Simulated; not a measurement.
# Charge state +2 of Cl_C in SiC (F-43m), part 2 of 2

How does the lattice of SiC (F-43m) respond to Cl_C at charge +2, and which states lie at the filling edge? The model is a cell of 54 host atoms with 1 C taken out and 1 Cl put in.

Plane-wave PAW DFT, r2SCAN; relaxation and single points of a defect supercell at fixed charge in a uniform background.

So far: Set-up; Relaxation, r2SCAN.

**3. Levels and charges at this geometry**

Level of this step: plane-wave PAW DFT, r2SCAN; single point of a charged defect supercell on the structure relaxed with r2SCAN; PAW set soft_1.

This run also reports how far each state near the gap is spread, and the spin density at the nuclei.

File qp2_M1.point/input.yaml:

```yaml
crystal:
  checkpoint: "../qp2_M1.relax.run"
  host: checkpoint
total_charge: 2
basis:
  ecutwfc: 500
  xc_grid: 2
hamiltonian:
  xc: r2scan
  pseudopotentials: { kind: paw, paw: { folder: soft_1 } }
kpoints:
  mp_grid: { grid: [2, 2, 2], shift: [0.5, 0.5, 0.5] }
magnetization:
  spin_polarized: true
  initial_magnetization: 1
  spin_locking: { lock_magnetization: hard }
scf:
  occupations: { method: fixed }
  max_iter: 100
output:
  forces: true
  eigenvalues: true
  charged_corrections:
    epsilon: 7.06
    static_epsilon: 10.43
    defect_position: [0.416667, 0.416667, 0.416667]
  eigenstates: { localisation: true }
  populations: true
  efg: {}
  band_densities: [{ bands: [v1, v1] }, { bands: [c1, c1] }]
  write_density: true
  write_potential: true
  volumetric_format: npy
checkpoint:
  read: "../qp2_M1.relax.run"
  write: "../qp2_M1.point.run"
  compress: false
  write_wavefunctions: false
  write_every: 100000
```

Command:

```sh
$ dft run input.yaml --threads 4 --pin off --max-ram 7536MiB --backend cpu --events-out ev --progress --plain --runs-dir out
```

Numbers of over 12 decimals in the logs are rounded to 6 here.

The program printed:

```text
[...]
Warning: at least one further symmetry operation maps every atom of the structure, as the run holds it, onto an atom to within 3.01e-5 (fractional), and is not used: no operation is sought that the atoms, as the run holds them, miss by more than 2.00e-5, [...]
[...]
crystal.checkpoint: the structure is that of <dir>, a `relax` run, at its step 7: its result, under r2scan at a charge of 2 e; 54 atoms read, 0 with a starting moment; crystal.structure_sha256 for this input is
[...]
Crystal: 54 atoms, lattice volume = 558.142 Å³
Basis set: ecut = 500 eV, 14163 PW (Γ), exchange–correlation on 144×144×144 points (8 copies of the dense FFT grid, shifted against one another)
Bands: 163, of which v1, the nominal top of the filled ones, is band 109 counted from 1 (108 counted from 0)
Symmetry: 1 space group operations
[...]
k-points: 4 of 8 (time reversal used)
[...]
Stability of the state it starts from, as read at its close in the collinear treatment: not read, because the mixer in use, unlike msr1, does not test its closes by its own steps (another_mixer); its run was given moments
Starting moments: Σ|m| = 1 μB on 54 of 54 sites; this step starts from the density that it was given
[...]
SCF iter   1: F=—  HF=-24915.363216 eV  |F-HF|=—  |Δ(HF+E_count)|=         —  Δρ=7.24e-7 (↑7.24e-7 ↓6.99e-7)  dr2=8.18e-9  dr2_τ=2.97e-11  dr2_m=8.94e-12  M=1.000 μB ∫|m|=1.102 μB  β_m=1.20  ethr=1.20e-11  ⟨swp⟩=3.5  Hψ=3064  notcnv=0
[...]
SCF iter   2: F=-24915.363216 eV  HF=-24915.363216 eV  |F-HF|=2.22e-9  |Δ(HF+E_count)|=   1.64e-9  Δρ=5.54e-7 (↑5.54e-7 ↓5.36e-7)  dr2=4.92e-9  dr2_τ=1.73e-11  dr2_m=2.52e-12  M=1.000 μB ∫|m|=1.102 μB  ethr=3.77e-12  ⟨swp⟩=7.0  Hψ=5903  notcnv=0
SCF 1 converged in 2 iterations: F = -24915.363216 eV  dr2 = 4.92e-9
[...]
this state was not tested for a lower state beside it, because the mixer in use, unlike msr1, does not test its closes by its own steps (another_mixer; see scf.mixing.algorithm and scf.lower_state_search)
SCF converged after 2 iterations
Magnetization: 1.0000 μB (109.0000 up, 108.0000 down)
Absolute magnetization: 1.1055 μB (∫|ρ↑−ρ↓|, with the PAW one-centre terms)
[...]
Per-site moments (μB) at R_I (Å): [(0.00217633, 0.776570), (0.0063954, 0.776842), (0.00504767, 0.776700), [... 51 left out ...]
Free energy (F): -24915.363216 eV
[...]
Internal energy: -24915.363216 eV  (E = F + TS)
E sigma→0 (E₀):  -24915.363216 eV
Fermi energy:    11.419834 (↑ 11.419834, ↓ 9.403248) eV
[...]
--- Forces (eV/Å), atoms counted from 1 ---
  atom   1  Si     0.00018397    -0.00070130    -0.00016388
  atom   2  C      0.00017039     0.00066969     0.00050173
  [... 7 atoms left out ...]
  atom  10  C      0.00159472     0.00005351    -0.00012324
  [... 1 atom left out ...]
  atom  12  C     -0.00005680    -0.00070024     0.00046446
  [... 3 atoms left out ...]
  atom  16  C     -0.00015889     0.00067088     0.00091389
  [... 10 atoms left out ...]
  atom  27  Si    -0.00107179    -0.00045072    -0.00188005
  atom  28  Cl    -0.00033232    -0.00009039     0.00056228
  atom  29  Si     0.00077501     0.00077974    -0.00047528
  atom  30  C     -0.00087014    -0.00064166     0.00109416
  [... 2 atoms left out ...]
  atom  33  Si    -0.00041509     0.00078924    -0.00110834
  atom  34  C     -0.00018356    -0.00007479    -0.00005717
  [... 10 atoms left out ...]
  atom  45  Si     0.00009635     0.00048228     0.00032187
  [... 9 atoms left out ...]
  max |Σ_I F_I| component: 2.07e-3 eV/Å
--- PAW observables at the nuclei: V_zz in 10²¹ V/m², potentials from the cell's mean, atoms counted from 1 ---
  [... 18 lines on atoms farther from the defect left out ...]
  atom  10  C  V_zz =    +0.516221   η = 0.9212   by run symmetry: allowed
            electrostatic potential = -418.611924 V   contact ρ = 865.614989 e/Å³   contact ρ_s (e/Å³): all electrons +0.106104, valence +0.098480
  [... 2 lines on atoms farther from the defect left out ...]
  atom  12  C  V_zz =    +0.523291   η = 0.7514   by run symmetry: allowed
[...]
atom  16  C  V_zz =    +0.524544   η = 0.7492   by run symmetry: allowed
[...]
atom  27  Si V_zz =   +11.890557   η = 0.0001   by run symmetry: allowed
[...]
atom  28  Cl V_zz =    +0.250366   η = 0.0501   by run symmetry: allowed
[...]
atom  29  Si V_zz =   +11.481184   η = 0.0151   by run symmetry: allowed
[...]
atom  30  C  V_zz =    +0.534443   η = 0.8565   by run symmetry: allowed
[...]
atom  33  Si V_zz =   +11.475430   η = 0.0149   by run symmetry: allowed
[...]
atom  34  C  V_zz =    +0.535564   η = 0.8541   by run symmetry: allowed
[...]
atom  45  Si V_zz =   +11.479499   η = 0.0151   by run symmetry: allowed
[...]
--- Charged-cell corrections in eV (Makov–Payne, q = +2.000 e, ε = 7.060 of the electrons, 10.430 with the ions) ---
[...]
E_corr1          = +1.430985  (monopole, q²α_M/2εL)
  F Makov-Payne    = n/a  (the rows are of the electrons' constant alone; dft place-levels tells what screens the charge)
[...]
--- Band table (eV; the first three rows and the last of 8) ---
[...]
[... further k-points left out ...]
--- Löwdin populations: 54 sites ---
  site symbol       q [e]    m [muB]
     0     Si      2.9243     0.0110
     1      C      4.9592     0.0131
  [... 7 atoms left out ...]
     9      C      4.9555     0.0052
  [... 1 atom left out ...]
    11      C      4.9541     0.0002
  [... 3 atoms left out ...]
    15      C      4.9541     0.0001
  [... 10 atoms left out ...]
    26     Si      2.9299     0.0699
    27     Cl      6.8309     0.0229
    28     Si      2.9398     0.0900
    29      C      4.9567     0.0064
  [... 2 atoms left out ...]
    32     Si      2.9401     0.0904
    33      C      4.9567     0.0064
  [... 10 atoms left out ...]
    44     Si      2.9399     0.0902
  [... 9 atoms left out ...]
  spilling = 0.010727 (of n_electrons = 217.000000)
--- Band densities, each state counted as filled ---
  window                                       electrons  max residual (eV)  cut levels
  bands: [v1, v1]                    1.000000 + 1.000000             1.0e-5           0
  bands: [c1, c1]                    1.000000 + 1.000000             6.5e-5           1
```

It took 22 s on 4 threads of Intel Xeon 6975P-C (Granite Rapids), shared host; peak memory 2.8 GiB; 85 s of CPU time.

From eigenstates.tsv, first k-point; energies on the run's zero. The participation number counts the atoms that a state is spread over, of 54; bands count from 0.

| spin | band | energy (eV) | occupation | participation | largest share on | share |
| --- | --- | --- | --- | --- | --- | --- |
| down | 102 | 8.713 | 1.00 | 37.9 | C16 | 0.04 |
| down | 103 | 8.800 | 1.00 | 31.4 | C2 | 0.06 |
| down | 104 | 8.877 | 1.00 | 40.7 | C50 | 0.04 |
| down | 105 | 8.877 | 1.00 | 40.7 | C18 | 0.04 |
| down | 106 | 9.403 | 1.00 | 34.0 | C18 | 0.05 |
| down | 107 | 9.403 | 1.00 | 34.0 | C20 | 0.05 |
| down | 108 | 11.725 | 0.00 | 31.2 | Si33 | 0.07 |
| down | 109 | 12.179 | 0.00 | 34.6 | Si33 | 0.08 |
| down | 110 | 12.179 | 0.00 | 34.6 | Si29 | 0.08 |
| down | 111 | 12.652 | 0.00 | 21.7 | Si27 | 0.14 |
| down | 112 | 13.016 | 0.00 | 39.3 | Cl28 | 0.06 |
| up | 103 | 8.782 | 1.00 | 31.1 | C54 | 0.06 |
| up | 104 | 8.868 | 1.00 | 40.6 | C50 | 0.04 |
| up | 105 | 8.868 | 1.00 | 40.6 | C18 | 0.04 |
| up | 106 | 9.393 | 1.00 | 33.9 | C18 | 0.05 |
| up | 107 | 9.393 | 1.00 | 33.9 | C42 | 0.05 |
| up | 108 | 11.420 | 1.00 | 29.4 | Si33 | 0.08 |
| up | 109 | 11.971 | 0.00 | 31.0 | Si33 | 0.10 |
| up | 110 | 11.973 | 0.00 | 31.0 | Si29 | 0.10 |
| up | 111 | 12.407 | 0.00 | 19.4 | Si27 | 0.16 |
| up | 112 | 12.925 | 0.00 | 39.4 | Cl28 | 0.06 |
| up | 113 | 12.926 | 0.00 | 39.4 | Cl28 | 0.06 |

Under r2SCAN at the first k-point of a 2×2×2 shifted mesh, the highest filled state is spin up, spread over 29 of 54 atoms, and the lowest empty one, 0.31 eV above it, is spin down, spread over 31 of 54 atoms.

Löwdin populations of the atoms near the centre, and their excess over far atoms of the same element, which can also hold differences between inequivalent host sites (the log counts sites from 0):

| atom | distance from the centre (Å) | electrons | excess |
| --- | --- | --- | --- |
| Cl28 | 0.01 | 6.831 | - |
| Si27 | 2.27 | 2.930 | 0.001 |
| Si33 | 2.27 | 2.940 | 0.011 |
| Si29 | 2.27 | 2.940 | 0.011 |
| Si45 | 2.28 | 2.940 | 0.011 |
| C16 | 3.09 | 4.954 | -0.004 |
| C12 | 3.09 | 4.954 | -0.004 |
| C10 | 3.09 | 4.956 | -0.003 |

The atoms' spheres hold 0.18 of the 1 μB, none over 0.02 μB.

Contact couplings A = (2/3) μ0 ge μB gN μN ρs / (2S h), for each element's most abundant magnetic isotope:

| atom | isotope | distance from the centre (Å) | contact spin density (e/Å³) | A (MHz) |
| --- | --- | --- | --- | --- |
| Cl28 | 35Cl | 0.01 | 2.01 | 130.9 |
| Si33 | 29Si | 2.27 | 0.235 | -31.0 |
| Si45 | 29Si | 2.28 | 0.235 | -30.9 |
| Si29 | 29Si | 2.27 | 0.234 | -30.8 |
| Si27 | 29Si | 2.27 | 0.225 | -29.6 |
| C2 | 13C | 5.33 | 0.127 | 21.1 |
| C34 | 13C | 3.09 | 0.120 | 20.0 |
| C46 | 13C | 3.10 | 0.120 | 20.0 |
| C30 | 13C | 3.10 | 0.120 | 19.9 |
| C22 | 13C | 3.10 | 0.106 | 17.7 |

Spin density in the ac plane at fractional y = 0.417, through the centre, with atoms of C and Cl within 0.45 Å of it.

Ten even steps from '_' (-0.41 × 1e-2 e/Å³) to '@' (1.02 × 1e-2 e/Å³), each cell a mean:
```
**==--::::--==++========--::--++****==::::--==++**##
++--::::::------====------::::--====----::::--==++**
==--::::--==--::::====--------------::::::------==++
++==::::--====::::==##++----------::::::----------==
==++--::::====--::--@@%%==--::::--::::--------::::::
::::::....::--::....--++--::::::::::----------::::::
::..____..::----::::..____..::----::::----::::------
==::....::==****++==--::..::==++++--::::--::::--==++
**==::::--++##%%%%**==--::--==####++--::::------==**
**++--::--==**####++==------==++##**==::::------==++
====--------======------------======--::::::--------
::::::::------------====----------::..::::----::::::
--....::------::--**%%@@**------::..__..====--------
****::::----------**##@@@@==::----::....%%%%++----==
**%%++..::======--==######==::==++==::..++%%**==--==
======::..--==++==--==++++----++##**--....--========
==--::::::::--++++==--------==**%%##==::::::::::--++
++--::::--------==++==--::--==**%%##==::----------++
++==::::--====----====--------==****--::--====----==
====--::----==--::::------------====::..::====------
--====--::::--::::....::::::--::::::..__..::----::::
--======--::::::::==--....::----::..____--::::::::::
++++========--::--++%%++..::--====--..__==++--::--==
**++==----==++======****--::--****++--::::++++==++**
```
Columns run along a (9.2 Å), rows up along c (9.2 Å). Atoms in or near the plane, at fractional coordinates: C at (0.08, 0.08), C at (0.08, 0.42), C at (0.08, 0.75), C at (0.42, 0.08), Cl at (0.42, 0.42), C at (0.42, 0.75), C at (0.75, 0.08), C at (0.75, 0.42), C at (0.75, 0.75).

Valence density in the ac plane at fractional y = 0.417, through the centre, with atoms of C and Cl within 0.45 Å of it. It is the smooth field of the valence electrons, not physical close to the nuclei.

Values in e/Å³, 13 rows by 16 columns, each cell a mean:
```
0.4 0.4 0.4 0.4 0.3 0.3 0.4 0.4 0.4 0.3 0.3 0.4 0.4 0.4 0.4 0.3
0.7 0.4 0.2 0.1 0.3 0.6 0.6 0.2 0.1 0.2 0.5 0.7 0.3 0.1 0.1 0.4
1.3 1.4 0.7 0.2 0.3 0.9 1.5 0.9 0.3 0.2 0.6 1.4 1.2 0.4 0.2 0.4
1.0 1.5 1.3 0.6 0.4 0.7 1.4 1.5 0.8 0.4 0.5 1.3 1.6 1.1 0.4 0.4
0.4 0.6 0.6 0.4 0.3 0.3 0.5 0.6 0.5 0.4 0.3 0.5 0.6 0.6 0.5 0.3
0.5 0.3 0.1 0.1 0.2 0.4 0.4 0.2 0.1 0.2 0.4 0.5 0.2 0.1 0.2 0.4
1.1 1.0 0.4 0.1 0.3 1.1 1.4 0.8 0.2 0.2 0.6 1.2 0.9 0.2 0.1 0.4
1.2 1.6 1.2 0.4 0.3 1.1 1.2 1.4 0.8 0.2 0.5 1.4 1.6 1.0 0.3 0.4
0.6 0.9 1.0 0.6 0.3 0.4 1.0 1.3 0.9 0.3 0.3 0.7 1.0 0.9 0.5 0.3
0.4 0.3 0.2 0.3 0.3 0.4 0.3 0.2 0.2 0.2 0.3 0.4 0.3 0.2 0.3 0.3
0.9 0.7 0.2 0.1 0.3 0.8 0.8 0.3 0.1 0.1 0.5 0.9 0.6 0.2 0.1 0.4
1.3 1.6 0.9 0.3 0.3 0.9 1.6 1.2 0.4 0.2 0.6 1.5 1.4 0.7 0.2 0.4
0.8 1.3 1.3 0.7 0.3 0.6 1.2 1.4 0.9 0.4 0.4 1.0 1.4 1.1 0.5 0.4
```
Columns run along a (9.2 Å), rows up along c (9.2 Å). Atoms in or near the plane, at fractional coordinates: C at (0.08, 0.08), C at (0.08, 0.42), C at (0.08, 0.75), C at (0.42, 0.08), Cl at (0.42, 0.42), C at (0.42, 0.75), C at (0.75, 0.08), C at (0.75, 0.42), C at (0.75, 0.75).

Electrostatic potential energy in the ac plane at fractional y = 0.417, through the centre, with atoms of C and Cl within 0.45 Å of it. With pseudopotentials it is smooth inside the atoms' cores, unlike the true potential.

Ten even steps from '_' (-44 eV) to '@' (13 eV), each cell a mean:
```
==##@@@@@@@@##==--++%%@@@@@@%%**====**%%@@@@@@%%++--
++##%%@@@@@@%%**++++##@@@@@@@@%%**++**%%@@@@@@@@##++
##%%@@@@@@@@@@@@%%##%%@@@@@@@@@@%%%%%%%%@@@@@@@@@@%%
%%##%%@@@@@@@@@@%%####@@@@@@@@@@@@%%##%%@@@@@@@@@@@@
++::--##@@@@@@@@%%==::==%%@@@@@@@@##--::**@@@@@@@@@@
**____::##%%%%%%%%==____==%%@@@@@@##::__..**@@@@@@@@
%%==__..**%%****####--__::##%%####%%**..__==%%%%####
**##**++##%%##++**##%%****%%%%**==**####++**%%##++++
++##@@@@@@@@%%##**##@@@@@@@@%%**====**%%@@@@@@%%++--
++##%%@@@@@@@@%%%%%%@@@@@@@@@@%%**++**%%@@@@@@@@##++
##%%@@@@@@@@@@@@%%%%%%@@@@@@@@@@%%%%%%%%@@@@@@@@@@%%
%%##%%@@@@@@@@@@##++++##@@@@@@@@@@%%####@@@@@@@@@@@@
++::--##@@@@@@@@**::::--**@@@@@@@@##--::++@@@@@@@@@@
**____::%%@@@@@@##::....::**@@@@@@%%::____**@@@@@@@@
##==__..**%%%%%%%%++::..::++%%%%%%%%**..__==%%%%####
**##**++##%%####%%%%++----++%%%%########++**%%##++++
==##%%@@@@%%**++**%%%%%%##%%%%%%##++**##%%@@@@%%++--
++##%%@@@@@@##****##%%@@@@@@@@@@%%**++##%%@@@@@@##++
##%%@@@@@@@@@@%%##%%@@@@@@@@@@@@@@%%####%%@@@@@@@@%%
%%##%%@@@@@@@@@@%%##%%@@@@@@@@@@@@%%##%%%%@@@@@@@@@@
**::--##@@@@@@@@%%++::++%%@@@@@@@@##----**@@@@@@@@@@
**..__::##@@@@@@%%==____==%%@@@@@@##::__..**@@@@@@@@
%%==__..**%%####%%##::__::##%%####%%++..__==%%%%####
**%%**++##%%**==++####++++##%%**==**####++**%%##++==
```
Columns run along a (9.2 Å; values clipped at the 3rd and 97th percentile), rows up along c (9.2 Å). Atoms in or near the plane, at fractional coordinates: C at (0.08, 0.08), C at (0.08, 0.42), C at (0.08, 0.75), C at (0.42, 0.08), Cl at (0.42, 0.42), C at (0.42, 0.75), C at (0.75, 0.08), C at (0.75, 0.42), C at (0.75, 0.75).

From the caveats of place-levels on the r2SCAN run of this state at a 2×2×2 shifted mesh, each cut to its opening words:

- charge +2 (1 μB): it parts from the run at its places by a charge that spreads by about 2 Å along one vector (1.3 Å or more is wide), by its potential at epsilon 7.06, taken for [...]
- charge +2 (1 μB): its alignment with the host at atomic sites is doubtful: the mean over the far sites moves by -0.2389 eV from their farther parts to their nearer, more than [...]
- charge +2 (1 μB): flagged: stability check not made

**4. Outcome**

* charge: +2
* total moment: 1.00 μB, locked in the input
* energy gained in the first finished relaxation of this state as set up: 8.75 eV, from the randomly displaced start
* largest displacement from the ideal sites: 0.39 Å
* neighbours of Cl28: Si 2.27, Si 2.27, Si 2.27, Si 2.27, C 3.10, C 3.10, C 3.10, C 3.10, C 3.10, C 3.10, C 3.10, C 3.10, C 3.10, C 3.10 Å
* move of Cl28 off its site: 0.00 Å
* highest filled state at the first k-point: spin up, spread over 29 of 54 atoms
* lowest empty state at the first k-point: 0.31 eV above it, spin down, spread over 31 of 54 atoms

In words: At charge +2 the cell relaxes by 8.75 eV from its start (a figure that depends in part on that start) in its first finished relaxation; after the last one (r2SCAN) atoms stand up to 0.39 Å from the ideal sites; at the first k-point the highest filled state is spread over 29 of 54 atoms and the lowest empty one lies 0.31 eV above it. place-levels (r2SCAN) holds charge +2 at 1 μB, and puts (+2/+1) at 1.24 eV above the valence top, with a gap of 1.71 eV. The energy fell by 8.746 eV from the randomly displaced start; against the sites as typed, Si33 ends farthest off, by 0.39 Å, once the mean shift is taken out. Against a neutral run at the same places, place-levels reads the difference in charge as wide (2.02 Å where it is widest against the cell, wide from 1.31 Å); the carrier so read can be that of either run. Under r2SCAN the spin or a carrier reads as spread out; as far as it is, those hyperfine couplings shrink as the cell grows and aren't those of a centre alone. Keep in mind: r2SCAN makes the gap too small and tends to spread out bound carriers.

[Logs are printed without paths, hosts, clocks, repeated set-up lines and the standing remarks that a program may print on its own settings, such as how far it seeks lower states.]

[Hosts, paths, dates, database ids (printed as entryN), source tags and the programs' standing remarks are cut or masked in the printed files.]

[A defect's name tells the site on which it was built; relaxed atoms can leave that site.]

[For some hosts the program warned that the k-mesh of the response run may be too coarse for force constants and the static dielectric constant; such warnings are not shown here.]
